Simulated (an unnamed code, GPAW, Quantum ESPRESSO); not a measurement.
# Simulated XPS, UPS and emission spectra of AuCu3, part 7 of 8

Wanted: projected DOS of AuCu3, weighted into photoemission and X-ray emission spectra, at several levels of theory.

unnamed code, Quantum ESPRESSO 7.5 and GPAW 26.7.0; DFT, PBE, plane-wave PAW, default files, scalar-relativistic (the session's first sound run).

So far. Step 5 (Quantum ESPRESSO: self-consistent run): The run ends at a pressure of 4.82 GPa. Step 8 (Quantum ESPRESSO: bands): Of the bands kept, 3 cross the Fermi level on this path.

## 9. The same cell in GPAW

This step: DFT, PBE, PAW datasets of GPAW, plane waves, scalar-relativistic (GPAW 26.7.0).

GPAW, with its own PAW datasets and plane waves, is a further check on the main run's cell.

The input, run.py:

```python
import json
import numpy as np
from ase import Atoms
from ase.parallel import paropen
from gpaw import GPAW, PW, FermiDirac, Mixer, MixerDif, setup_paths

atoms = Atoms(['Au', 'Cu', 'Cu', 'Cu'],
              cell=[[3.74, 0.0, 0.0], [0.0, 3.74, 0.0], [0.0, 0.0, 3.74]],
              scaled_positions=[[0.0, 0.0, 0.0], [0.5, 0.5, 0.0], [0.5, 0.0, 0.5], [0.0, 0.5, 0.5]],
              pbc=(True, True, True))
params = dict(mode=PW(420),
              xc='PBE',
              kpts={'size': (10, 10, 10), 'gamma': True},
              occupations=FermiDirac(0.05),
              nbands=-12,
              maxiter=200,
              txt='gs.txt')
atoms.calc = calc = GPAW(**params)
atoms.get_potential_energy()
ef = calc.get_fermi_level()
nk, ns = len(calc.get_ibz_k_points()), calc.get_number_of_spins()
out = dict(free=atoms.get_potential_energy(force_consistent=True), ef=ef, nel=calc.get_number_of_electrons(), cell=atoms.cell[:], frac=atoms.get_scaled_positions(wrap=False),
           eig=[[calc.get_eigenvalues(k, s) for k in range(nk)] for s in range(ns)], forces=atoms.get_forces(apply_constraint=False))
dense = calc.fixed_density(kpts={'size': (14, 14, 14), 'gamma': True}, txt='dos.txt')
out['eig_dense'] = [[dense.get_eigenvalues(k, s) for k in range(len(dense.get_ibz_k_points()))] for s in range(ns)]
dos = dense.dos(shift_fermi_level=False)
e = ef + np.arange(-30, 12, 0.05)
out['e'], out['dos'] = e - ef, dos.raw_dos(e, width=0.1)
kpts = [[0.0, 0.0, 0.0], [0.0, 0.033333, 0.0], [0.0, 0.066667, 0.0], [0.0, 0.1, 0.0], ..., [0.5, 0.5, 0.0]]  # list cut here
bands = calc.fixed_density(kpts=kpts, symmetry='off', txt='bands.txt', convergence={'bands': -3})
out['band_e'] = [[bands.get_eigenvalues(k, s) for k in range(len(kpts))] for s in range(ns)]
with paropen('out.json', 'w') as f:
    json.dump(out, f, default=lambda a: a.tolist())
```

Started as:

```console
OMP_NUM_THREADS=1 mpirun -n 4 gpaw python run.py > run.log
```

The log of the run:

```text
__  _  _
 | _ |_)|_||  |
 |__||  | ||/\| - 26.7.0

units:  Angstrom and eV
cores:  4
OpenMP: True

Versions:

Paths:

Git-hashes:

OMP_NUM_THREADS: 1

Environment variables:
  GPAW_CPUPY:          False
  GPAW_DEBUG:          False
  GPAW_MPI_BACKEND:    cgpaw
  GPAW_MPI_OPTIONS:    None
  GPAW_NO_C_EXTENSION: False
  GPAW_NO_GPU_MPI:     False
  GPAW_TRACE:          False
  GPAW_USE_GPUS:       False

Input parameters:
  mode=PW(ecut=420.0),
  kpts=MonkhorstPack(size=(10, 10, 10), gamma=True),
  maxiter=200,
  nbands=-12,
  occupations=Occupations(name='fermi-dirac', width=0.05, fixmagmom=False),
  xc=XC(name='PBE')

Diagonalizing LCAO Hamiltonian
Converting LCAO to pw mode
   .--------.
  /|        |
 * |        |
 |Cu        |
 | |        |
 | .-Cu-----.
 |/    Cu  /
 Au-------*

Atoms  # Å, Bohr magnetons
|   | symbol |        x |        y |        z |    initial magnetic moments |
|---|--------|----------|----------|----------|-----------------------------|
| 0 |     Au | 0.000000 | 0.000000 | 0.000000 | ( 0.0000,  0.0000,  0.0000) |
| 1 |     Cu | 1.870000 | 1.870000 | 0.000000 | ( 0.0000,  0.0000,  0.0000) |
| 2 |     Cu | 1.870000 | 0.000000 | 1.870000 | ( 0.0000,  0.0000,  0.0000) |
| 3 |     Cu | 0.000000 | 1.870000 | 1.870000 | ( 0.0000,  0.0000,  0.0000) |

Unit cell  # Å
| periodic |        x |        y |        z |  lengths |    angles |
|----------|----------|----------|----------|----------|-----------|
|      yes | 3.740000 | 0.000000 | 0.000000 | 3.740000 | 90.000000 |
|      yes | 0.000000 | 3.740000 | 0.000000 | 3.740000 | 90.000000 |
|      yes | 0.000000 | 0.000000 | 3.740000 | 3.740000 | 90.000000 |

Number of symmetries: 48
Symmetry operations  # r_c * U_cc + t_c -> r_c
|    | kind |            matrix            |
|----|------|------------------------------|
|  0 |  E   |  1, 0, 0,  0, 1, 0,  0, 0, 1 |
|  1 |  σ   |  1, 0, 0,  0, 1, 0,  0, 0,-1 |
|  2 |  σ   |  1, 0, 0,  0, 0, 1,  0, 1, 0 |
|  3 |  C4  |  1, 0, 0,  0, 0, 1,  0,-1, 0 |
|  4 |  C4  |  1, 0, 0,  0, 0,-1,  0, 1, 0 |
|  5 |  σ   |  1, 0, 0,  0, 0,-1,  0,-1, 0 |
|  6 |  σ   |  1, 0, 0,  0,-1, 0,  0, 0, 1 |
|  7 |  C2  |  1, 0, 0,  0,-1, 0,  0, 0,-1 |
|  8 |  σ   |  0, 1, 0,  1, 0, 0,  0, 0, 1 |
|  9 |  C2  |  0, 1, 0,  1, 0, 0,  0, 0,-1 |
| 10 |  C3  |  0, 1, 0,  0, 0, 1,  1, 0, 0 |
| 11 |  S6  |  0, 1, 0,  0, 0, 1, -1, 0, 0 |
| 12 |  S6  |  0, 1, 0,  0, 0,-1,  1, 0, 0 |
| 13 |  C3  |  0, 1, 0,  0, 0,-1, -1, 0, 0 |
| 14 |  C4  |  0, 1, 0, -1, 0, 0,  0, 0, 1 |
| 15 |  S4  |  0, 1, 0, -1, 0, 0,  0, 0,-1 |
| 16 |  C3  |  0, 0, 1,  1, 0, 0,  0, 1, 0 |
| 17 |  S6  |  0, 0, 1,  1, 0, 0,  0,-1, 0 |
| 18 |  σ   |  0, 0, 1,  0, 1, 0,  1, 0, 0 |
| 19 |  C4  |  0, 0, 1,  0, 1, 0, -1, 0, 0 |
| 20 |  C2  |  0, 0, 1,  0,-1, 0,  1, 0, 0 |
| 21 |  S4  |  0, 0, 1,  0,-1, 0, -1, 0, 0 |
| 22 |  S6  |  0, 0, 1, -1, 0, 0,  0, 1, 0 |
| 23 |  C3  |  0, 0, 1, -1, 0, 0,  0,-1, 0 |
| 24 |  S6  |  0, 0,-1,  1, 0, 0,  0, 1, 0 |
| 25 |  C3  |  0, 0,-1,  1, 0, 0,  0,-1, 0 |
| 26 |  C4  |  0, 0,-1,  0, 1, 0,  1, 0, 0 |
| 27 |  σ   |  0, 0,-1,  0, 1, 0, -1, 0, 0 |
| 28 |  S4  |  0, 0,-1,  0,-1, 0,  1, 0, 0 |
| 29 |  C2  |  0, 0,-1,  0,-1, 0, -1, 0, 0 |
| 30 |  C3  |  0, 0,-1, -1, 0, 0,  0, 1, 0 |
| 31 |  S6  |  0, 0,-1, -1, 0, 0,  0,-1, 0 |
| 32 |  C4  |  0,-1, 0,  1, 0, 0,  0, 0, 1 |
| 33 |  S4  |  0,-1, 0,  1, 0, 0,  0, 0,-1 |
| 34 |  S6  |  0,-1, 0,  0, 0, 1,  1, 0, 0 |
| 35 |  C3  |  0,-1, 0,  0, 0, 1, -1, 0, 0 |
| 36 |  C3  |  0,-1, 0,  0, 0,-1,  1, 0, 0 |
| 37 |  S6  |  0,-1, 0,  0, 0,-1, -1, 0, 0 |
| 38 |  σ   |  0,-1, 0, -1, 0, 0,  0, 0, 1 |
| 39 |  C2  |  0,-1, 0, -1, 0, 0,  0, 0,-1 |
| 40 |  σ   | -1, 0, 0,  0, 1, 0,  0, 0, 1 |
| 41 |  C2  | -1, 0, 0,  0, 1, 0,  0, 0,-1 |
| 42 |  C2  | -1, 0, 0,  0, 0, 1,  0, 1, 0 |
| 43 |  S4  | -1, 0, 0,  0, 0, 1,  0,-1, 0 |
| 44 |  S4  | -1, 0, 0,  0, 0,-1,  0, 1, 0 |
| 45 |  C2  | -1, 0, 0,  0, 0,-1,  0,-1, 0 |
| 46 |  C2  | -1, 0, 0,  0,-1, 0,  0, 0, 1 |
| 47 |  i   | -1, 0, 0,  0,-1, 0,  0, 0,-1 |

BZ-sampling:
  Number of BZ points: 1000
  Number of IBZ points: 56

  Monkhorst-Pack size: [10, 10, 10]
  Monkhorst-Pack shift: [0.05, 0.05, 0.05]

K-points  # in reciprocal-cell coordinates
|     |                                coordinates |     weight |
|-----|--------------------------------------------|------------|
|   0 | (  0.00000000,   0.00000000,   0.00000000) | 0.00100000 |
|   1 | (  0.10000000,   0.00000000,   0.00000000) | 0.00600000 |
|   2 | (  0.10000000,   0.10000000,   0.00000000) | 0.01200000 |
|   3 | (  0.10000000,   0.10000000,   0.10000000) | 0.00800000 |
|   4 | (  0.20000000,   0.00000000,   0.00000000) | 0.00600000 |
|   5 | (  0.20000000,   0.10000000,   0.00000000) | 0.02400000 |
|   6 | (  0.20000000,   0.10000000,   0.10000000) | 0.02400000 |
|   7 | (  0.20000000,   0.20000000,   0.00000000) | 0.01200000 |
|   8 | (  0.20000000,   0.20000000,   0.10000000) | 0.02400000 |
|   9 | (  0.20000000,   0.20000000,   0.20000000) | 0.00800000 |
| ... |                                            |            |
|  55 | (  0.50000000,   0.50000000,   0.50000000) | 0.00100000 |

Plane wave coefficients: 1064
Cutoff: 420.0 eV

Spin-components: 1 (collinear spins)
Bands:           34
Projectors:      24
Spin-degeneracy: 2
Datatype:        complex128

  Storage: CPU
  Wave functions: 31_103_744 bytes (7_775_936 per core)
  Projectors: 22_870_400 bytes (5_717_600 per core)

Parallelization:
  kpt:    4
  domain: 1
  band:   1

Density:
  Valence electrons: 44.0
  Components: 1
  Grid points: [18 18 18]
  Charge: 0.0  # |e|

Potential:
  Grid points: [18 18 18]

species:
  Au:
    name:    Gold
    Z:       79.0
    valence: 11
    core:    68
    charge:  0.0  # [|e|]
    file:    Au.PBE.gz
    compensation charges:
      type: gauss
      rc: 0.42  # [Å]
      lmax: 2
    cutoffs:
      filter: 2.33  # [Å]
      core: 2.81  # [Å]
    projectors
    | kind |    occ | energy [eV] | rcut [Å] |
    |------|--------|-------------|----------|
    |   6s |  1.000 |      -5.728 |    1.323 |
    |   6p |  0.000 |      -0.775 |    1.323 |
    |   5d | 10.000 |      -6.891 |    1.323 |
    |    s |        |      21.484 |    1.323 |
    |    p |        |      26.436 |    1.323 |
    |    d |        |      20.321 |    1.323 |

    Using partial waves for Au as LCAO basis

  Cu:
    name:    Copper
    Z:       29.0
    valence: 11
    core:    18
    charge:  0.0  # [|e|]
    file:    Cu.PBE.gz
    compensation charges:
      type: gauss
      rc: 0.33  # [Å]
      lmax: 2
    cutoffs:
      filter: 2.06  # [Å]
      core: 2.43  # [Å]
    projectors
    | kind |    occ | energy [eV] | rcut [Å] |
    |------|--------|-------------|----------|
    |   4s |  1.000 |      -4.609 |    1.164 |
    |   4p |  0.000 |      -0.698 |    1.164 |
    |   3d | 10.000 |      -5.039 |    1.058 |
    |    s |        |      22.603 |    1.164 |
    |    p |        |      26.513 |    1.164 |
    |    d |        |      22.172 |    1.058 |

    Using partial waves for Cu as LCAO basis

Reference energy: -651662.626633  # eV

eigensolver:
  PPCG
  Converge bands: occupied
  niter=2

density mixing:
  MSR1-Mixer
  Pratt-step length: 0.05
  Maximum mixing coefficient: 0.75
  Old densities: 10
  SVD Regularization: 0.005
  Good broyden scale: 1.0
  Trust region scale: 1.0
  Backstep threshold: 4.0
  History deletion threshold: 6.0
  Fourier metric: weight=20.0, sigma=0.015

occupation numbers:
  Fermi-Dirac:
    width: 0.0500  # eV

poisson solver:
  ecut: 3360.0  # eV

xc functional:
  name: PBE with 2 nearest neighbor stencil

convergence criteria:
- Maximum [total energy] change in last 3 cyles: 0.0005 eV / valence electron
- Maximum integral of absolute [dens]ity change: 0.0001 electrons / valence electron
- Maximum integral of absolute [eigenst]ate change: 4e-08 eV^2 / valence electron
maximum number of iterations: 200

SCF iterations
|iter     |      energy | eigst |  dens |
|---------|-------------|-------|-------|
|iter:   1|  -16.819453 | +0.06 |       |
|iter:   2|  -15.877046 | -2.18 | -0.95 |
|iter:   3|  -14.080694 | -1.43 | -1.03 |
|iter:   4|  -14.010214 | -2.99 | -1.73 |
|iter:   5|  -13.996836 | -3.91 | -2.09 |
|iter:   6|  -13.988628c| -4.00 | -2.22 |
|iter:   7|  -13.988528c| -5.61 | -3.03 |
|iter:   8|  -13.988523c| -6.07 | -3.43 |
|iter:   9|  -13.988524c| -7.74c| -4.30c|

Converged in 9 steps
Energy contributions relative to reference atoms: (reference = -651662.626633)

Energy contributions:
  Kinetic:         -41.536939
  Coulomb:          32.370835
  Zero:              0.771198
  External:          0.000000
  Xc:               -5.587461
  Entropy:          -0.012314
  Spinorbit:         0.000000
  ----------------------------
  Free energy:     -13.994680
  Extrapolated:    -13.988524

dipole moment: (-21.098068, -21.098068, -21.098068)  # |e|*Ang

Fermi level: 8.828
Eigenvalues  # (at kpt = [0.000, 0.000, 0.000])
| band index |      eig [eV] | occ [0-2] |
|------------|---------------|-----------|
|          0 |        -0.869 |     2.000 |
|        ... |               |           |
|         13 |         7.200 |     2.000 |
|         14 |         7.200 |     2.000 |
|         15 |         7.318 |     2.000 |
|         16 |         7.318 |     2.000 |
|         17 |         7.318 |     2.000 |
|         18 |         7.453 |     2.000 |
|         19 |         7.453 |     2.000 |
|         20 |         7.453 |     2.000 |
|         21 |        10.095 |     0.000 |
|         22 |        10.095 |     0.000 |
|         23 |        10.095 |     0.000 |
|         24 |        14.917 |     0.000 |
|         25 |        16.420 |     0.000 |
|         26 |        16.420 |     0.000 |
|         27 |        20.143 |     0.000 |
|         28 |        20.143 |     0.000 |
|        ... |               |           |
|         33 |        32.446 |     0.000 |

No gap
No difference between direct/indirect transitions

Forces  # eV/Ang
|        x |        y |        z |
|----------|----------|----------|
| -0.00000 | -0.00000 | -0.00000 |  # Au   0
|  0.00000 |  0.00000 |  0.00000 |  # Cu   1
|  0.00000 |  0.00000 |  0.00000 |  # Cu   2
|  0.00000 |  0.00000 |  0.00000 |  # Cu   3

  Forces:   0.061  #

Max RSS: 262.570  # MiB
```

Numbers from this step:

```yaml
free_energy: -13.99 eV
fermi_energy: 8.828 eV
dos_at_the_fermi_level: 1.02 states/eV/cell
```

Electronic bands along the path, in eV, zero at the Fermi level; # counts the bands kept:

```
          point    #19    #20    #21    #22    #23    #24   #25   #26
              Γ  -1.38  -1.38  -1.38   1.27   1.27   1.27  6.09  7.59
0.47 of the way  -1.72  -1.51  -1.38  -1.23   2.86   2.86  6.77  7.44
              X  -1.99  -1.91  -1.51  -1.38   5.87   5.87  6.61  6.61
0.47 of the way  -1.76  -1.73  -1.60  -1.57   2.45   2.96  7.02  7.25
              M  -2.21  -2.14  -0.50  -0.50  -0.39   0.35  8.68  9.67
0.47 of the way  -1.83  -1.81  -1.71   0.02   0.28   4.71  5.09  7.58
              Γ  -1.38  -1.38  -1.38   1.27   1.27   1.27  6.09  7.59
0.47 of the way  -1.60  -1.55  -1.55   1.06   1.07   1.07  6.50  7.06
              R  -1.59  -1.59  -1.08  -1.08  -1.08  -1.08  2.56  4.18
0.47 of the way  -1.69  -1.68  -1.59  -1.52   1.91   2.04  3.63  4.43
              X  -1.99  -1.91  -1.51  -1.38   5.87   5.87  6.61  6.61
      jump to R  -1.59  -1.59  -1.08  -1.08  -1.08  -1.08  2.56  4.18
0.47 of the way  -1.81  -1.80  -0.61  -0.61  -0.47  -0.07  4.82  5.39
              M  -2.21  -2.14  -0.50  -0.50  -0.39   0.35  8.68  9.67
```

The DOS has structure finer than the step of the table below, so its rows give means over 0.5 eV, whole bins alone (the curve runs from -10.8 to 7.9 eV). Peaks (eV: height): -6.10: 6.40, -5.30: 12.5, -4.30: 5.74, -3.00: 16.1, -1.70: 19.1.

The DOS by E, zero at the Fermi level; means over each step:

```
E (eV)  DOS (states/eV/cell)
 -10.5                     0
 -10.0               0.00200
  -9.5                 0.120
  -9.0                 0.262
  -8.5                 0.373
  -8.0                 0.518
  -7.5                 0.723
  -7.0                 0.762
  -6.5                  2.47
  -6.0                  5.17
  -5.5                  7.27
  -5.0                  4.68
  -4.5                  3.23
  -4.0                  2.36
  -3.5                  7.63
  -3.0                  13.7
  -2.5                  12.0
  -2.0                  13.6
  -1.5                  9.80
  -1.0                  1.49
  -0.5                  1.28
   0.0                  1.06
   0.5                  1.16
   1.0                  1.05
   1.5                  1.06
   2.0                 0.933
   2.5                 0.888
   3.0                 0.740
   3.5                 0.886
   4.0                 0.866
   4.5                  1.26
   5.0                  1.25
   5.5                 0.926
   6.0                  1.15
   6.5                 0.987
   7.0                  1.18
   7.5                  1.43
```

(Part 7 of 8 ends here.)

[Logs are printed without paths, hosts, clocks, repeated set-up lines and the standing remarks that a program may print on its own settings, such as how far it seeks lower states.]

[Hosts, paths, dates, database ids (printed as entryN), source tags and the programs' standing remarks are cut or masked in the printed files.]

[Maps of the electrostatic potential energy from the unnamed code leave out the sawtooth potential of an applied field or a dipole correction, so their vacuum need not be flat; work functions include it.]

[Peak lists hold at most the 14 tallest peaks of each spectrum; further lines can be left out.]
